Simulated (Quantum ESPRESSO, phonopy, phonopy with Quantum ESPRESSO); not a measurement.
# BaO (Fm-3m): a volume series of phonon spectra, part 8 of 9

Aim: how the vibrations of BaO shift with volume, and the expansion that follows.

Quantum ESPRESSO 7.5; DFT LDA, scalar-relativistic, plane waves, GBRV ultrasoft pseudopotentials.

So far. Step 24 (Phonons, V/V0 0.97): No mode is imaginary beyond numerical noise along the path. The highest zone-centre mode (no LO–TO term) moved by +16.3 % for a volume change of -3.0 %. Step 24 (Phonons, V/V0 0.97): The time given is that of the 2 pw.x runs on displaced cells behind this step.

The database entry behind the starting cell differs from later determinations by our own check (about 0.7 % short), so it need not match the best structure at ambient conditions.

## (25) Ground state at this cell, V/V0 1.045

A tight ground state at this cell gives the energy of this member; its pressure is the stress at this cutoff, which can carry an offset from the finite basis.

This step: DFT LDA, scalar-relativistic, plane waves, GBRV ultrasoft pseudopotentials (Quantum ESPRESSO 7.5).

System of this step: BaO. It takes space group Fm-3m (No. 225, cubic). Conventional cell: a = 5.539 Å, b = 5.539 Å, c = 5.539 Å, α = 90.00°, β = 90.00°, γ = 90.00°. Ba has 6 O at 2.77 Å nearest. Nearest to O lie 6 Ba at 2.77 Å. Farther neighbours and most contacts between anions are not listed.

The input, scf.in:

```
&CONTROL
  calculation = 'scf'
  prefix      = 'x'
  outdir      = './tmp'
  pseudo_dir  = './pseudo'
  tprnfor     = .true.
  tstress     = .true.
/
&SYSTEM
  ibrav       = 0
  nat         = 2
  ntyp        = 2
  ecutwfc     = 45.0
  ecutrho     = 270.0
  occupations = 'fixed'
  nbnd        = 10
/
&ELECTRONS
  conv_thr         = 1.0d-12
  mixing_beta      = 0.7
  electron_maxstep = 100
/
ATOMIC_SPECIES
 Ba    137.3270  Ba.upf
 O      15.9990  O.upf
CELL_PARAMETERS angstrom
     0.000000000    2.769495258    2.769495258
     2.769495258    0.000000000    2.769495258
     2.769495258    2.769495258    0.000000000
ATOMIC_POSITIONS crystal
 Ba     0.000000000   0.000000000   0.000000000
 O      0.500000000   0.500000000   0.500000000
K_POINTS automatic
 8 8 8 0 0 0
```

Command:

```bash
$ OMP_NUM_THREADS=1 mpirun -n 8 pw.x -nk 8 -in scf.in > scf.out
```

The log of the run:

```text
[banner, memory and clock lines left out]
Program PWSCF v.7.5

     Message from routine setup:
     using ibrav=0 with symmetry is DISCOURAGED, use correct ibrav instead

     G-vector sticks info

     bravais-lattice index     =            0
     lattice parameter (alat)  =       7.4014  a.u.
     unit-cell volume          =     286.7005 (a.u.)^3
     number of atoms/cell      =            2
     number of atomic types    =            2
     number of electrons       =        16.00
[...]
Total force =     0.000000     Total SCF correction =     0.000000

     Computing stress (Cartesian axis) and pressure

     negative rho (up, down):  8.929E-02 0.000E+00
          total   stress  (Ry/bohr**3)                   (kbar)     P=      -34.14
  -0.00023211   0.00000000   0.00000000          -34.14        0.00        0.00
   0.00000000  -0.00023211   0.00000000            0.00      -34.14        0.00
   0.00000000   0.00000000  -0.00023211            0.00        0.00      -34.14

     XML data file, charge density, pseudopotentials, collected wavefunctions
[key lines of the parts left out:]
!    total energy              =    -102.87164932 Ry
convergence has been achieved in  17 iterations
```

Wall time 3.3 s (8 MPI ranks of Arm Neoverse V1, shared host); 25 s of CPU time.

The run ends at a pressure of -3.41 GPa.

## (26) Born charges and dielectric tensor

In a polar crystal the Born charges and ε∞ give the long-range dipole term that a finite supercell misses. They are those of this k-mesh and were not tested on a denser one; where the gap is small they converge slowly, and the LO modes with them.

The input, ph.in:

```
phonons
&INPUTPH
  prefix = 'x'
  outdir = './tmp'
  fildyn = 'x.dyn'
  tr2_ph = 1.0d-18
  epsil  = .true.
/
0.000000000 0.000000000 0.000000000
```

scf.in is that of step 25.

Command:

```bash
$ OMP_NUM_THREADS=1 mpirun -n 8 ph.x -nk 8 -in ph.in > ph.out
```

The log of the run:

```text
[banner, memory and clock lines left out]
Program PHONON v.7.5

     ./tmp/x.save/

     IMPORTANT: XC functional enforced from input :
     Exchange-correlation= PZ
                           (   1   1   0   0   0   0   0)
     Any further DFT definition will be discarded
     Please, verify this is what you really want

     G-vector sticks info

     Check: negative core charge=   -0.000002

     negative rho (up, down):  8.929E-02 0.000E+00
     Reading collected, re-writing distributed wavefunctions in ./tmp/

     Number and degeneracy of irreps per q-point
[...]
freq (    1) =      -0.185354 [THz] =      -6.182749 [cm-1]
     freq (    2) =      -0.185354 [THz] =      -6.182749 [cm-1]
     freq (    3) =      -0.185354 [THz] =      -6.182749 [cm-1]
     freq (    4) =       2.227379 [THz] =      74.297366 [cm-1]
     freq (    5) =       2.227379 [THz] =      74.297366 [cm-1]
     freq (    6) =       2.227379 [THz] =      74.297366 [cm-1]
 **************************************************************************

     Mode symmetry, O_h (m-3m)  point group:

     freq (   1-   3) =         -6.2  [cm-1]   --> T_1u G_15  G_4- I
     freq (   4-   6) =         74.3  [cm-1]   --> T_1u G_15  G_4- I
```

The job ended after 42 s (8 MPI ranks; 5.6 min of CPU time).

The Born charges sum to zero within 0.0015 e; the rest is removed before use. Acoustic frequencies in this log differ from zero by the error of the sum rule, which ph.x does not impose.

## (27) A displaced supercell

One atom (for the harmonic constants) or a pair of atoms (for the cubic ones) is moved by a few hundredths of an ångström; the forces on all atoms give a column of force constants. The threshold is tight because the forces are small.

System of this step: BaO. It takes space group Imm2 (No. 44, orthorhombic). The conventional cell has a = 7.833 Å, b = 11.078 Å, c = 7.833 Å, α = 90.00°, β = 90.00°, γ = 90.00°. Ba has 6 O at 2.76 to 2.78 Å nearest. Nearest to Ba lie 6 O at 2.77 Å. Ba has 6 O at 2.77 Å nearest. O has 6 Ba at 2.77 Å nearest. Farther neighbours and most contacts between anions are not listed.

The input, disp-00001.in:

```
&CONTROL
  calculation = 'scf'
  prefix      = 'x'
  outdir      = './tmp'
  pseudo_dir  = './pseudo'
  tprnfor     = .true.
  disk_io     = 'none'
/
&SYSTEM
  ibrav       = 0
  nat         = 16
  ntyp        = 2
  ecutwfc     = 45.0
  ecutrho     = 270.0
  occupations = 'fixed'
  nbnd        = 66
/
&ELECTRONS
  conv_thr         = 1.0d-11
  mixing_beta      = 0.7
  electron_maxstep = 100
/
ATOMIC_SPECIES
 Ba    137.3270  Ba.upf
 O      15.9990  O.upf
CELL_PARAMETERS angstrom
     0.000000000    5.538990516    5.538990516
     5.538990516    0.000000000    5.538990516
     5.538990516    5.538990516    0.000000000
ATOMIC_POSITIONS crystal
 Ba     0.002553197   0.000000000   0.000000000
 Ba     0.500000000   0.000000000   0.000000000
 Ba     0.000000000   0.500000000   0.000000000
 Ba     0.500000000   0.500000000   0.000000000
 Ba     0.000000000   0.000000000   0.500000000
 Ba     0.500000000   0.000000000   0.500000000
 Ba     0.000000000   0.500000000   0.500000000
 Ba     0.500000000   0.500000000   0.500000000
 O      0.250000000   0.250000000   0.250000000
 O      0.750000000   0.250000000   0.250000000
 O      0.250000000   0.750000000   0.250000000
 O      0.750000000   0.750000000   0.250000000
 O      0.250000000   0.250000000   0.750000000
 O      0.750000000   0.250000000   0.750000000
 O      0.250000000   0.750000000   0.750000000
 O      0.750000000   0.750000000   0.750000000
K_POINTS automatic
 3 3 3 0 0 0
```

Command:

```bash
$ OMP_NUM_THREADS=1 mpirun -n 4 pw.x -nk 4 -in disp-00001.in > disp-00001.out
```

The log of the run:

```text
[banner, memory and clock lines left out]
Program PWSCF v.7.5

     Message from routine setup:
     using ibrav=0 with symmetry is DISCOURAGED, use correct ibrav instead

     G-vector sticks info

     bravais-lattice index     =            0
     lattice parameter (alat)  =      14.8028  a.u.
     unit-cell volume          =    2293.6041 (a.u.)^3
     number of atoms/cell      =           16
     number of atomic types    =            2
     number of electrons       =       128.00
[...]
atom    1 type  1   force =     0.00000000   -0.00252539   -0.00252539
     atom    2 type  1   force =    -0.00000000    0.00157544    0.00157544
     atom    3 type  1   force =     0.00098699   -0.00016635    0.00058820
[...]
atom   15 type  2   force =    -0.00000306    0.00012401    0.00012401
     atom   16 type  2   force =     0.00000450   -0.00009397   -0.00009397

     Total force =     0.004884     Total SCF correction =     0.000001
     Message from routine punch:
     Nothing written, as per user request (disk_io='none')
[key lines of the parts left out:]
!    total energy              =    -822.97305792 Ry
convergence has been achieved in  18 iterations
```

Run time: 1.8 min. Hardware: 4 MPI ranks; 7.3 min of CPU time.

## (28) Phonons, V/V0 1.045

This step: DFT LDA, scalar-relativistic, plane waves, GBRV ultrasoft pseudopotentials (phonopy with Quantum ESPRESSO 4.10.0 / 7.5).

Run time: 1.8 min. Hardware: 8 threads.

Phonopy, LO-TO term from ph.x's tensors. The phonon branches at the labelled points (cm⁻¹):

| point | branch 1 | branch 2 | branch 3 | branch 4 | branch 5 | branch 6 |
| --- | --- | --- | --- | --- | --- | --- |
| Γ | 0 | 0 | 0 | 74 | 74 | 386 |
| halfway | 63 | 63 | 94 | 157 | 157 | 326 |
| X | 81 | 81 | 108 | 108 | 112 | 181 |
| halfway | 79 | 90 | 115 | 118 | 146 | 184 |
| U | 72 | 108 | 116 | 140 | 195 | 215 |
| jump to K | 72 | 108 | 116 | 140 | 196 | 215 |
| halfway | 42 | 73 | 112 | 150 | 191 | 357 |
| Γ | 0 | 0 | 0 | 74 | 74 | 386 |
| halfway | 44 | 44 | 109 | 154 | 154 | 379 |
| L | 57 | 57 | 157 | 207 | 207 | 371 |
| halfway | 66 | 86 | 135 | 176 | 200 | 304 |
| W | 88 | 108 | 108 | 183 | 183 | 185 |
| halfway | 85 | 91 | 116 | 144 | 151 | 186 |
| X | 81 | 81 | 108 | 108 | 112 | 181 |

The phonon branches as a text plot (rows in cm⁻¹):

```
    378 |****                    *****************
    362 |    *                  *                 **
    346 |                                           *
    330 |     **              **                     *
    314 |
    298 |                   **                        *
    282 |       **
    266 |                  *                           *
    249 |
    233 |         *                                     *
    217 |                 * **                           *
    201 |          **    ***  **                ********
    185 |            *****      *              *     *  *********
    169 |               *   **** **          **       ****  *
    153 |    *****     *   *    *           *   *****        *
    137 |         *      **      **        *   *     **      **
    121 |  **      ** **********   **        **        **   ****
    105 |       ***  **  *****  *  **    ** *           *****   *
     89 | *   **     ****     ** **  *  *  *          ** ********
     72 |*   *  *****  *****    *  ** **            *****
     56 |  *****            **** **      **  *********
     40 |  **                   ******     **
     24 | *                        ***  ***
      8 |*                            **
         Γ           X  U|K            Γ         L        W     X
```

No mode is imaginary beyond numerical noise along the path. The highest zone-centre mode (no LO–TO term) moved by -29.1 % for a volume change of +4.5 %.

The time given is that of the 2 pw.x runs on displaced cells behind this step.

## (29) Self-consistent run, V/V0 1.06

A tight ground state at this cell gives the energy of this member; its pressure is the stress at this cutoff, which can carry an offset from the finite basis.

This step: DFT LDA, scalar-relativistic, plane waves, GBRV ultrasoft pseudopotentials (Quantum ESPRESSO 7.5).

System of this step: BaO. It takes space group Fm-3m (No. 225, cubic). The conventional cell has a = 5.565 Å, b = 5.565 Å, c = 5.565 Å, α = 90.00°, β = 90.00°, γ = 90.00°. Nearest to Ba lie 6 O at 2.78 Å. O has 6 Ba at 2.78 Å nearest. Farther neighbours and most contacts between anions are not listed.

Edit scf.in of step 26 so:

```diff
@@ -26,5 +26,5 @@
 CELL_PARAMETERS angstrom
-     0.000000000    2.769495258    2.769495258
-     2.769495258    0.000000000    2.769495258
-     2.769495258    2.769495258    0.000000000
+     0.000000000    2.782683530    2.782683530
+     2.782683530    0.000000000    2.782683530
+     2.782683530    2.782683530    0.000000000
 ATOMIC_POSITIONS crystal
```

Command:

```bash
$ OMP_NUM_THREADS=1 mpirun -n 8 pw.x -nk 8 -in scf.in > scf.out
```

The log of the run:

```text
[banner, memory and clock lines left out]
Program PWSCF v.7.5

     Message from routine setup:
     using ibrav=0 with symmetry is DISCOURAGED, use correct ibrav instead

     G-vector sticks info

     bravais-lattice index     =            0
     lattice parameter (alat)  =       7.4367  a.u.
     unit-cell volume          =     290.8158 (a.u.)^3
     number of atoms/cell      =            2
     number of atomic types    =            2
     number of electrons       =        16.00
[...]
Total force =     0.000000     Total SCF correction =     0.000000

     Computing stress (Cartesian axis) and pressure

     negative rho (up, down):  8.941E-02 0.000E+00
          total   stress  (Ry/bohr**3)                   (kbar)     P=      -43.74
  -0.00029734   0.00000000  -0.00000000          -43.74        0.00       -0.00
   0.00000000  -0.00029734   0.00000000            0.00      -43.74        0.00
  -0.00000000   0.00000000  -0.00029734           -0.00        0.00      -43.74

     XML data file, charge density, pseudopotentials, collected wavefunctions
[key lines of the parts left out:]
!    total energy              =    -102.87058141 Ry
convergence has been achieved in  17 iterations
```

Elapsed: 3.4 s, on 8 MPI ranks.

The run ends at a pressure of -4.37 GPa.

## (30) Zone-centre response

In a polar crystal the Born charges and ε∞ give the long-range dipole term that a finite supercell misses. They are those of this k-mesh and were not tested on a denser one; where the gap is small they converge slowly, and the LO modes with them.

ph.in is that of step 26.

scf.in is that of step 29.

Command:

```bash
$ OMP_NUM_THREADS=1 mpirun -n 8 ph.x -nk 8 -in ph.in > ph.out
```

The log of the run:

```text
[banner, memory and clock lines left out]
Program PHONON v.7.5

     ./tmp/x.save/

     IMPORTANT: XC functional enforced from input :
     Exchange-correlation= PZ
                           (   1   1   0   0   0   0   0)
     Any further DFT definition will be discarded
     Please, verify this is what you really want

     G-vector sticks info

     Check: negative core charge=   -0.000002

     negative rho (up, down):  8.941E-02 0.000E+00
     Reading collected, re-writing distributed wavefunctions in ./tmp/

     Number and degeneracy of irreps per q-point
[...]
freq (    1) =      -0.170535 [THz] =      -5.688438 [cm-1]
     freq (    2) =      -0.170535 [THz] =      -5.688438 [cm-1]
     freq (    3) =      -0.170535 [THz] =      -5.688438 [cm-1]
     freq (    4) =       1.861364 [THz] =      62.088424 [cm-1]
     freq (    5) =       1.861364 [THz] =      62.088424 [cm-1]
     freq (    6) =       1.861364 [THz] =      62.088424 [cm-1]
 **************************************************************************

     Mode symmetry, O_h (m-3m)  point group:

     freq (   1-   3) =         -5.7  [cm-1]   --> T_1u G_15  G_4- I
     freq (   4-   6) =         62.1  [cm-1]   --> T_1u G_15  G_4- I
```

The job ended after 40 s (8 MPI ranks; 5.4 min of CPU time).

The Born charges sum to zero within 0.0015 e; the rest is removed before use. Acoustic frequencies in this log differ from zero by the error of the sum rule, which ph.x does not impose.

## (31) A displaced supercell

One atom (for the harmonic constants) or a pair of atoms (for the cubic ones) is moved by a few hundredths of an ångström; the forces on all atoms give a column of force constants. The threshold is tight because the forces are small.

System of this step: BaO. The structure is orthorhombic, space group Imm2 (No. 44). The conventional cell has a = 7.871 Å, b = 11.131 Å, c = 7.871 Å, α = 90.00°, β = 90.00°, γ = 90.00°. Nearest to Ba lie 6 O at 2.77 to 2.80 Å. Nearest to Ba lie 6 O at 2.78 Å. Ba has 6 O at 2.78 Å nearest. O has 6 Ba at 2.78 Å nearest. Farther neighbours and most contacts between anions are not listed.

Edit disp-00001.in of step 27 so:

```diff
@@ -26,7 +26,7 @@
 CELL_PARAMETERS angstrom
-     0.000000000    5.538990516    5.538990516
-     5.538990516    0.000000000    5.538990516
-     5.538990516    5.538990516    0.000000000
+     0.000000000    5.565367059    5.565367059
+     5.565367059    0.000000000    5.565367059
+     5.565367059    5.565367059    0.000000000
 ATOMIC_POSITIONS crystal
- Ba     0.002553197   0.000000000   0.000000000
+ Ba     0.002541097   0.000000000   0.000000000
  Ba     0.500000000   0.000000000   0.000000000
```

Command:

```bash
$ OMP_NUM_THREADS=1 mpirun -n 4 pw.x -nk 4 -in disp-00001.in > disp-00001.out
```

The log of the run:

```text
[banner, memory and clock lines left out]
Program PWSCF v.7.5

     Message from routine setup:
     using ibrav=0 with symmetry is DISCOURAGED, use correct ibrav instead

     G-vector sticks info

     bravais-lattice index     =            0
     lattice parameter (alat)  =      14.8733  a.u.
     unit-cell volume          =    2326.5267 (a.u.)^3
     number of atoms/cell      =           16
     number of atomic types    =            2
     number of electrons       =       128.00
[...]
atom    1 type  1   force =     0.00000000   -0.00241554   -0.00241554
     atom    2 type  1   force =     0.00000000    0.00154124    0.00154124
     atom    3 type  1   force =     0.00096924   -0.00016209    0.00057179
[...]
atom   15 type  2   force =    -0.00000330    0.00013865    0.00013865
     atom   16 type  2   force =     0.00000434   -0.00009233   -0.00009233

     Total force =     0.004733     Total SCF correction =     0.000001
     Message from routine punch:
     Nothing written, as per user request (disk_io='none')
[key lines of the parts left out:]
!    total energy              =    -822.96454398 Ry
convergence has been achieved in  18 iterations
```

Wall time 1.8 min (4 MPI ranks).

## (32) Phonons, V/V0 1.06

This step: DFT LDA, scalar-relativistic, plane waves, GBRV ultrasoft pseudopotentials (phonopy with Quantum ESPRESSO 4.10.0 / 7.5).

The job ended after 1.9 min (8 threads).

No mode is imaginary beyond numerical noise along the path. The highest zone-centre mode (no LO–TO term) moved by -41.0 % for a volume change of +6.0 %.

The time given is that of the 2 pw.x runs on displaced cells behind this step.

## (33) Mode Grüneisen parameters

This step: DFT LDA, scalar-relativistic, plane waves, GBRV ultrasoft pseudopotentials (phonopy 4.10.0).

This step gave:

| Property | Result |
| --- | --- |
| share of modes with a negative Grüneisen parameter | 0.036 |

Mean Grüneisen, by row:

| T (K) | heat-capacity-weighted mean | root mean square |
| --- | --- | --- |
| 50 | 1.572 | 1.917 |
| 100 | 1.665 | 1.952 |
| 200 | 1.675 | 1.936 |
| 300 | 1.672 | 1.926 |
| 500 | 1.668 | 1.92 |
| 800 | 1.667 | 1.917 |

[end of part 8 of 9]

[Logs are printed without paths, hosts, clocks, repeated set-up lines and the standing remarks that a program may print on its own settings, such as how far it seeks lower states.]

[Hosts, paths, dates, database ids (printed as entryN), source tags and the programs' standing remarks are cut or masked in the printed files.]

[A step with changed settings may run another functional than the one named; its input shows which.]

[Of the runs on displaced cells, only some may be shown.]
